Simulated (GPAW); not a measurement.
# Monolayer GeS, strain -4 %: surface electronic structure

How far below the vacuum do the levels of monolayer GeS, strain -4 % lie, and where along the normal do they sit?

Calculated with GPAW 26.7.0; DFT, PBEsol, PAW datasets of GPAW, plane waves, scalar-relativistic.

**1. The structure**

The cell holds 4 atoms: 2 Ge and 2 S. Its edges and angles: a = 3.500 Å, b = 4.127 Å, c = 17.681 Å, α = 90.0°, β = 90.0°, γ = 90.0°. It derives from GeS. How the cell was made: sheets cut from a layered crystal; 1 sheet; biaxial strain (%): -4. Regions: L1, 2 atoms (1 S and 1 Ge); L2, 2 atoms (1 Ge and 1 S). Vacuum lies along c.

Coordinates:

```xyz
4
Lattice="3.5002 0.0000 0.0000 0.0000 4.1270 0.0000 0.0000 0.0000 17.6810" Properties=species:S:1:pos:R:3
Ge    2.6251    2.5905   10.1810
S     0.8750    4.1175    9.8834
S     2.6251    2.0540    7.7977
Ge    0.8750    0.5270    7.5000
```

**2. Relaxation**

The cut or typed positions aren't at rest, and spectra shift with geometry, so the relaxation comes first.

The input, run.py:

```python
import json
import numpy as np
from ase import Atoms
from ase.parallel import paropen
from gpaw import GPAW, PW, FermiDirac, Mixer, MixerDif, setup_paths
from ase.constraints import FixAtoms
from ase.optimize import BFGS

setup_paths.insert(0, '.')
atoms = Atoms(['Ge', 'S', 'S', 'Ge'],
              cell=[[3.50016, 0.0, 0.0], [0.0, 4.12704, 0.0], [0.0, 0.0, 17.68104]],
              scaled_positions=[[0.75, 0.6277, 0.575817], [0.25, 0.9977, 0.558982], [0.75, 0.4977, 0.441018], [0.25, 0.1277, 0.424183]],
              pbc=(True, True, True))
params = dict(mode=PW(420),
              xc='PBEsol',
              kpts={'size': (6, 6, 1), 'gamma': True},
              occupations=FermiDirac(0.02),
              nbands=-8,
              maxiter=200,
              txt='gs.txt',
              mixer=Mixer(0.05, 8, 80))
atoms.calc = calc = GPAW(**params)
opt = BFGS(atoms, trajectory='relax.traj', logfile='relax.log')
done = opt.run(fmax=0.03, steps=45)
atoms.get_potential_energy()
ef = calc.get_fermi_level()
nk, ns = len(calc.get_ibz_k_points()), calc.get_number_of_spins()
out = dict(free=atoms.get_potential_energy(force_consistent=True), ef=ef, nel=calc.get_number_of_electrons(), cell=atoms.cell[:], frac=atoms.get_scaled_positions(wrap=False),
           eig=[[calc.get_eigenvalues(k, s) for k in range(nk)] for s in range(ns)], forces=atoms.get_forces(apply_constraint=False), done=bool(done))
out['v'] = calc.get_electrostatic_potential().mean(axis=(0, 1))
with paropen('out.json', 'w') as f:
    json.dump(out, f, default=lambda a: a.tolist())
```

The run is started by

```
$ gpaw-setup -f PBEsol Ge > setup.log
$ gpaw-setup -f PBEsol S > setup.log
$ OMP_NUM_THREADS=1 mpirun -n 2 gpaw python run.py > run.log
```

Numbers of over 12 decimals in the logs are rounded to 6 here.

The program printed:

```text
__  _  _
 | _ |_)|_||  |
 |__||  | ||/\| - 26.7.0

units:  Angstrom and eV
cores:  2
OpenMP: True

Versions:

Paths:
        _gpaw.cpython-312-x86_64-linux-gnu.so

Git-hashes:

OMP_NUM_THREADS: 1

Environment variables:
  GPAW_CPUPY:          False
  GPAW_DEBUG:          False
  GPAW_MPI_BACKEND:    cgpaw
  GPAW_MPI_OPTIONS:    None
  GPAW_NO_C_EXTENSION: False
  GPAW_NO_GPU_MPI:     False
  GPAW_TRACE:          False
  GPAW_USE_GPUS:       False

Input parameters:
  mode=PW(ecut=420.0),
  kpts=MonkhorstPack(size=(6, 6, 1), gamma=True),
  maxiter=200,
  mixer=Pulay(name='pulay', nmaxold=8, beta=0.05, weight=80, sigma=0.015, g_ss=None),
  nbands=-8,
  occupations=Occupations(name='fermi-dirac', width=0.02, fixmagmom=False),
  xc=XC(name='PBEsol')

Diagonalizing LCAO Hamiltonian
Converting LCAO to pw mode
    .--------.
   /|        |
  / |        |
 *  |        |
 |  |        |
 |  |        |
 |  |        |
 |  |        |
 |  |        |
 |  |        |
 |  | S   Ge |
 |  |        |
 |  |        |
 |  |        |
 |  |    S   |
 |  Ge       |
 |  |        |
 |  |        |
 |  |        |
 |  |        |
 |  |        |
 |  |        |
 |  .--------.
 | /        /
 |/        /
 *--------*

Atoms  # Å, Bohr magnetons
|   | symbol |        x |        y |         z |    initial magnetic moments |
|---|--------|----------|----------|-----------|-----------------------------|
| 0 |     Ge | 2.625120 | 2.590543 | 10.181043 | ( 0.0000,  0.0000,  0.0000) |
| 1 |      S | 0.875040 | 4.117548 |  9.883383 | ( 0.0000,  0.0000,  0.0000) |
| 2 |      S | 2.625120 | 2.054028 |  7.797657 | ( 0.0000,  0.0000,  0.0000) |
| 3 |     Ge | 0.875040 | 0.527023 |  7.499997 | ( 0.0000,  0.0000,  0.0000) |

Unit cell  # Å
| periodic |        x |        y |         z |   lengths |    angles |
|----------|----------|----------|-----------|-----------|-----------|
|      yes | 3.500160 | 0.000000 |  0.000000 |  3.500160 | 90.000000 |
|      yes | 0.000000 | 4.127040 |  0.000000 |  4.127040 | 90.000000 |
|      yes | 0.000000 | 0.000000 | 17.681040 | 17.681040 | 90.000000 |

Number of symmetries: 1
Symmetry operations  # r_c * U_cc + t_c -> r_c
|   | kind |            matrix            |
|---|------|------------------------------|
| 0 |  E   |  1, 0, 0,  0, 1, 0,  0, 0, 1 |

BZ-sampling:
  Number of BZ points: 36
  Number of IBZ points: 20

  Monkhorst-Pack size: [6, 6, 1]
  Monkhorst-Pack shift: [0.083333, 0.083333, 0.0]

K-points  # in reciprocal-cell coordinates
|     |                                coordinates |     weight |
|-----|--------------------------------------------|------------|
|   0 | (  0.00000000,   0.00000000,   0.00000000) | 0.02777778 |
|   1 | (  0.00000000,   0.16666667,   0.00000000) | 0.05555556 |
|   2 | (  0.00000000,   0.33333333,   0.00000000) | 0.05555556 |
|   3 | (  0.00000000,   0.50000000,   0.00000000) | 0.02777778 |
|   4 | (  0.16666667,  -0.33333333,   0.00000000) | 0.05555556 |
|   5 | (  0.16666667,  -0.16666667,   0.00000000) | 0.05555556 |
|   6 | (  0.16666667,   0.00000000,   0.00000000) | 0.05555556 |
|   7 | (  0.16666667,   0.16666667,   0.00000000) | 0.05555556 |
|   8 | (  0.16666667,   0.33333333,   0.00000000) | 0.05555556 |
|   9 | (  0.16666667,   0.50000000,   0.00000000) | 0.05555556 |
| ... |                                            |            |
|  19 | (  0.50000000,   0.50000000,   0.00000000) | 0.02777778 |

Plane wave coefficients: 5034
Cutoff: 420.0 eV

Spin-components: 1 (collinear spins)
Bands:           18
Projectors:      20
Spin-degeneracy: 2
Datatype:        complex128

  Storage: CPU
  Wave functions: 28_460_160 bytes (14_230_080 per core)
  Projectors: 36_365_760 bytes (18_182_880 per core)

Parallelization:
  kpt:    2
  domain: 1
  band:   1

Density:
  Valence electrons: 20.0
  Components: 1
  Grid points: [18 20 84]
  Charge: 0.0  # |e|

Potential:
  Grid points: [18 20 84]

species:
  Ge:
    name:    Germanium
    Z:       32.0
    valence: 4
    core:    28
    charge:  0.0  # [|e|]
    compensation charges:
      type: gauss
      rc: 0.32  # [Å]
      lmax: 2
    cutoffs:
      filter: 1.77  # [Å]
      core: 3.42  # [Å]
    projectors
    | kind |    occ | energy [eV] | rcut [Å] |
    |------|--------|-------------|----------|
    |   4s |  2.000 |     -11.738 |    1.005 |
    |   4p |  2.000 |      -3.898 |    1.005 |
    |    s |        |      15.473 |    1.005 |
    |    p |        |      23.314 |    1.005 |
    |    d |        |       0.000 |    1.005 |

    Using partial waves for Ge as LCAO basis

  S:
    name:    Sulfur
    Z:       16.0
    valence: 6
    core:    10
    charge:  0.0  # [|e|]
    compensation charges:
      type: gauss
      rc: 0.24  # [Å]
      lmax: 2
    cutoffs:
      filter: 1.77  # [Å]
      core: 1.66  # [Å]
    projectors
    | kind |    occ | energy [eV] | rcut [Å] |
    |------|--------|-------------|----------|
    |   3s |  2.000 |     -17.192 |    0.974 |
    |   3p |  4.000 |      -6.978 |    0.979 |
    |    s |        |      10.020 |    0.974 |
    |    p |        |      20.234 |    0.979 |
    |    d |        |       0.000 |    0.900 |

    Using partial waves for S as LCAO basis

Reference energy: -135791.918536  # eV

eigensolver:
  PPCG
  Converge bands: occupied
  niter=2

density mixing:
  Pulay-Mixer
  Linear mixing parameters: 0.05
  Old densities: 8
  Fourier metric: weight=80, sigma=0.015

occupation numbers:
  Fermi-Dirac:
    width: 0.0200  # eV

poisson solver:
  ecut: 3360.0  # eV

xc functional:
  name: PBEsol with 2 nearest neighbor stencil

Initialization done in: 2.860 s

convergence criteria:
- Maximum [total energy] change in last 3 cyles: 0.0005 eV / valence electron
- Maximum integral of absolute [dens]ity change: 0.0001 electrons / valence electron
- Maximum integral of absolute [eigenst]ate change: 4e-08 eV^2 / valence electron
maximum number of iterations: 200

SCF iterations
|iter     |     time |      energy | eigst |  dens |
|---------|----------|-------------|-------|-------|
|iter:   1|          |  -19.609950 | -0.15 |       |
|iter:   2|          |  -19.560495 | -1.68 | -1.00 |
|iter:   3|          |  -19.302316 | -2.05 | -1.04 |
|iter:   4|          |  -19.293952 | -3.09 | -1.32 |
|iter:   5|          |  -19.272527 | -2.81 | -1.40 |
|iter:   6|          |  -19.281798 | -3.07 | -1.95 |
|iter:   7|          |  -19.269826 | -3.23 | -1.90 |
|iter:   8|          |  -19.269845 | -4.80 | -2.52 |
|iter:   9|          |  -19.269846c| -6.00 | -2.52 |
|iter:  10|          |  -19.270280c| -4.32 | -2.50 |
|iter:  11|          |  -19.270057c| -4.00 | -2.49 |
[...]
dipole moment: (0.000273, -17.959651, 0.001363)  # |e|*Ang

Fermi level: -0.702
Eigenvalues  # (at kpt = [0.000, 0.000, 0.000])
| band index |      eig [eV] | occ [0-2] |
|------------|---------------|-----------|
[...]
|        ... |               |           |
[...]
Gap: 1.152 eV
Transition (v -> c):
  (s=0, k=2, n=9, [0.00, 0.33, 0.00]) -> (s=0, k=0, n=10, [0.00, 0.00, 0.00])
Direct/indirect transitions are different
Direct gap: 1.628 eV
Transition at: (s=0, k=0, n=9, [0.00, 0.00, 0.00])

Forces  # eV/Ang
|        x |        y |        z |
|----------|----------|----------|
[...]
Force computation time: 0.144  # s
    .--------.
   /|        |
  / |        |
 *  |        |
[...]
|  |     Ge |
[...]
| S|        |
 |  |    S   |
 |  Ge       |
[...]
|  .--------.
 | /        /
 |/        /
 *--------*

Atoms  # Å, Bohr magnetons
|   | symbol |        x |        y |         z |    initial magnetic moments |
|---|--------|----------|----------|-----------|-----------------------------|
| 0 |     Ge | 2.625120 | 2.517990 | 10.077620 | ( 0.0000,  0.0000,  0.0000) |
| 1 |      S | 0.875040 | 4.193047 |  9.965574 | ( 0.0000,  0.0000,  0.0000) |
| 2 |      S | 2.625120 | 2.129539 |  7.714858 | ( 0.0000,  0.0000,  0.0000) |
| 3 |     Ge | 0.875040 | 0.454469 |  7.602782 | ( 0.0000,  0.0000,  0.0000) |

Unit cell  # Å
| periodic |        x |        y |         z |   lengths |    angles |
|----------|----------|----------|-----------|-----------|-----------|
|      yes | 3.500160 | 0.000000 |  0.000000 |  3.500160 | 90.000000 |
|      yes | 0.000000 | 4.127040 |  0.000000 |  4.127040 | 90.000000 |
|      yes | 0.000000 | 0.000000 | 17.681040 | 17.681040 | 90.000000 |

Initialization done in: 0.349 s

convergence criteria:
- Maximum [total energy] change in last 3 cyles: 0.0005 eV / valence electron
- Maximum integral of absolute [dens]ity change: 0.0001 electrons / valence electron
- Maximum integral of absolute [eigenst]ate change: 4e-08 eV^2 / valence electron
maximum number of iterations: 200

SCF iterations
|iter     |     time |      energy | eigst |  dens |
|---------|----------|-------------|-------|-------|
|iter:   1|          |  -19.388090 | -2.59 |       |
|iter:   2|          |  -19.384836 | -4.28 | -2.04 |
|iter:   3|          |  -19.376343 | -3.25 | -2.12 |
[...]
|iter:   8|          |  -19.375634c| -7.10 | -3.67 |
|iter:   9|          |  -19.375633c| -7.18 | -3.74 |
|iter:  10|          |  -19.375633c| -7.47c| -4.17c|

Converged in 10 steps
SCF loop duration: 12.117 s (1.212 s/step)
Energy contributions relative to reference atoms: (reference = -135791.918536)

Energy contributions:
  Kinetic:          33.153428
  Coulomb:         -31.926674
  Zero:              0.070508
  External:          0.000000
  Xc:              -20.672895
  Entropy:          -0.000000
  Spinorbit:         0.000000
  ----------------------------
  Free energy:     -19.375633
  Extrapolated:    -19.375633

dipole moment: (0.000309, -17.951108, 0.001578)  # |e|*Ang

Fermi level: -0.702
Eigenvalues  # (at kpt = [0.000, 0.000, 0.000])
| band index |      eig [eV] | occ [0-2] |
|------------|---------------|-----------|
[...]
|        ... |               |           |
[...]
Gap: 1.151 eV
Transition (v -> c):
  (s=0, k=2, n=9, [0.00, 0.33, 0.00]) -> (s=0, k=12, n=10, [0.33, 0.00, 0.00])
Direct/indirect transitions are different
Direct gap: 1.771 eV
Transition at: (s=0, k=0, n=9, [0.00, 0.00, 0.00])

Forces  # eV/Ang
|        x |        y |        z |
|----------|----------|----------|
| -0.00000 | -0.06988 |  0.05912 |  # Ge   0
|  0.00000 |  0.07288 |  0.03531 |  # S    1
| -0.00000 |  0.07275 | -0.03559 |  # S    2
|  0.00000 | -0.06979 | -0.05890 |  # Ge   3

Force computation time: 0.164  # s
    .--------.
   /|        |
  / |        |
 *  |        |
[...]
|  |        |
 |  |     Ge |
 |  |        |
 | S|        |
 |  |    S   |
 |  Ge       |
 |  |        |
 |  |        |
 |  |        |
 |  |        |
 |  |        |
 |  |        |
 |  .--------.
 | /        /
 |/        /
 *--------*

Atoms  # Å, Bohr magnetons
|   | symbol |        x |        y |         z |    initial magnetic moments |
|---|--------|----------|----------|-----------|-----------------------------|
| 0 |     Ge | 2.625120 | 2.512841 | 10.077547 | ( 0.0000,  0.0000,  0.0000) |
| 1 |      S | 0.875040 | 4.198233 |  9.973498 | ( 0.0000,  0.0000,  0.0000) |
| 2 |      S | 2.625120 | 2.134727 |  7.706930 | ( 0.0000,  0.0000,  0.0000) |
| 3 |     Ge | 0.875040 | 0.449317 |  7.602847 | ( 0.0000,  0.0000,  0.0000) |

Unit cell  # Å
| periodic |        x |        y |         z |   lengths |    angles |
|----------|----------|----------|-----------|-----------|-----------|
|      yes | 3.500160 | 0.000000 |  0.000000 |  3.500160 | 90.000000 |
|      yes | 0.000000 | 4.127040 |  0.000000 |  4.127040 | 90.000000 |
|      yes | 0.000000 | 0.000000 | 17.681040 | 17.681040 | 90.000000 |

Initialization done in: 0.382 s

convergence criteria:
- Maximum [total energy] change in last 3 cyles: 0.0005 eV / valence electron
- Maximum integral of absolute [dens]ity change: 0.0001 electrons / valence electron
- Maximum integral of absolute [eigenst]ate change: 4e-08 eV^2 / valence electron
maximum number of iterations: 200

SCF iterations
|iter     |     time |      energy | eigst |  dens |
|---------|----------|-------------|-------|-------|
|iter:   1|          |  -19.381319c| -3.29 |       |
|iter:   2|          |  -19.380221c| -4.97 | -2.30 |
|iter:   3|          |  -19.377219c| -3.74 | -2.38 |
|iter:   4|          |  -19.377176c| -5.53 | -2.92 |
|iter:   5|          |  -19.376830c| -4.98 | -2.99 |
|iter:   6|          |  -19.376828c| -6.32 | -3.30 |
|iter:   7|          |  -19.376814c| -5.96 | -3.34 |
|iter:   8|          |  -19.376813c| -7.48c| -3.82 |
|iter:   9|          |  -19.376813c| -7.73c| -3.88 |
|iter:  10|          |  -19.376813c| -8.01c| -4.22c|

Converged in 10 steps
SCF loop duration: 12.439 s (1.244 s/step)
Energy contributions relative to reference atoms: (reference = -135791.918536)

Energy contributions:
  Kinetic:          32.275236
  Coulomb:         -31.207840
  Zero:              0.071655
  External:          0.000000
  Xc:              -20.515863
  Entropy:          -0.000000
  Spinorbit:         0.000000
  ----------------------------
  Free energy:     -19.376813
  Extrapolated:    -19.376813

dipole moment: (0.000287, -17.936919, 0.001444)  # |e|*Ang

Fermi level: -0.682
Eigenvalues  # (at kpt = [0.000, 0.000, 0.000])
| band index |      eig [eV] | occ [0-2] |
|------------|---------------|-----------|
[...]
|        ... |               |           |
[...]
|         10 |         0.072 |     0.000 |
|         11 |         1.697 |     0.000 |
|         12 |         2.755 |     0.000 |
|         13 |         2.881 |     0.000 |
|         14 |         3.575 |     0.000 |
|         15 |         3.733 |     0.000 |
|         16 |         3.763 |     0.000 |
|         17 |         4.992 |     0.000 |

Gap: 1.135 eV
Transition (v -> c):
  (s=0, k=2, n=9, [0.00, 0.33, 0.00]) -> (s=0, k=12, n=10, [0.33, 0.00, 0.00])
Direct/indirect transitions are different
Direct gap: 1.807 eV
Transition at: (s=0, k=0, n=9, [0.00, 0.00, 0.00])

Forces  # eV/Ang
|        x |        y |        z |
|----------|----------|----------|
|  0.00000 | -0.02326 |  0.00845 |  # Ge   0
|  0.00000 |  0.02467 | -0.00419 |  # S    1
| -0.00000 |  0.02454 |  0.00449 |  # S    2
|  0.00000 | -0.02318 | -0.00765 |  # Ge   3

Force computation time: 0.161  # s

timing:  # [seconds]
  Total:  172.288  # ━━━━━━━━━━━━━━━━━━━━━━━━━━━━━━━━━━━━━━━━━━━━━━━━━━━━━━━━
  Init:     2.378  # ━
  SCF:    162.667  # ━━━━━━━━━━━━━━━━━━━━━━━━━━━━━━━━━━━━━━━━━━━━━━━━━━━━━
  Forces:   2.087  # ╸
  Move:     4.246  # ━╸

Max RSS: 230.477  # MiB
```

It took 2.9 min on 2 MPI ranks of Intel Xeon at 2.80GHz (Skylake/Cascade Lake), shared host; 5.7 min of CPU time.

Relaxation path:

```
step  energy less that of the first step (eV)  largest force (eV/Å)
   1                                   0.0000                0.7594
   2                                  -0.0291                0.6017
   3                                  -0.0848                0.1614
   4                                  -0.0874                0.1327
   5                                  -0.0883                0.1251
   6                                  -0.0894                0.1079
   7                                  -0.0917                0.1452
   8                                  -0.0935                0.1767
   9                                  -0.0961                0.2022
  10                                  -0.0989                0.1913
  11                                  -0.1020                0.1593
  12                                  -0.1060                0.0915
  13                                  -0.1072                0.0250
```

The atoms that moved most (Å):

```
atom     dx      dy      dz  length
 Ge1  0.000  -0.078  -0.103   0.129
 Ge4  0.000  -0.078   0.103   0.129
  S3  0.000   0.081  -0.091   0.121
  S2  0.000   0.081   0.090   0.121
```

The relaxed structure:

```cif
data_structure
_symmetry_space_group_name_H-M 'P 1'
_symmetry_Int_Tables_number 1
_cell_length_a 3.5002
_cell_length_b 4.1270
_cell_length_c 17.6810
_cell_angle_alpha 90.000
_cell_angle_beta 90.000
_cell_angle_gamma 90.000
_cell_volume 255.41
loop_
_atom_site_label
_atom_site_type_symbol
_atom_site_fract_x
_atom_site_fract_y
_atom_site_fract_z
_atom_site_occupancy
Ge1 Ge 0.75000 0.60887 0.56996 1
S2 S 0.25000 0.01725 0.56408 1
S3 S 0.75000 0.51725 0.43589 1
Ge4 Ge 0.25000 0.10887 0.43000 1
```

A gap read on the k-mesh alone can miss the band edges.

This step gave:

* free energy: -19.38 eV
* Fermi energy: -0.6822 eV
* gap on the k-mesh: 1.135 eV
* ionisation potential, upper face: 4.462 eV
* upper vacuum level less the lowest empty level (Kohn–Sham affinity): 3.327 eV
* ionisation potential, lower face: 4.462 eV

The relaxation ends 27 meV an atom lower, with a reported largest force of 0.025 eV/Å.

[end of part 1 of 3]

[Logs are printed without paths, hosts, clocks, repeated set-up lines and the standing remarks that a program may print on its own settings, such as how far it seeks lower states.]

[Hosts, paths, dates, database ids (printed as entryN), source tags and the programs' standing remarks are cut or masked in the printed files.]

[Maps of the electrostatic potential energy from the unnamed code leave out the sawtooth potential of an applied field or a dipole correction, so their vacuum need not be flat; work functions include it.]
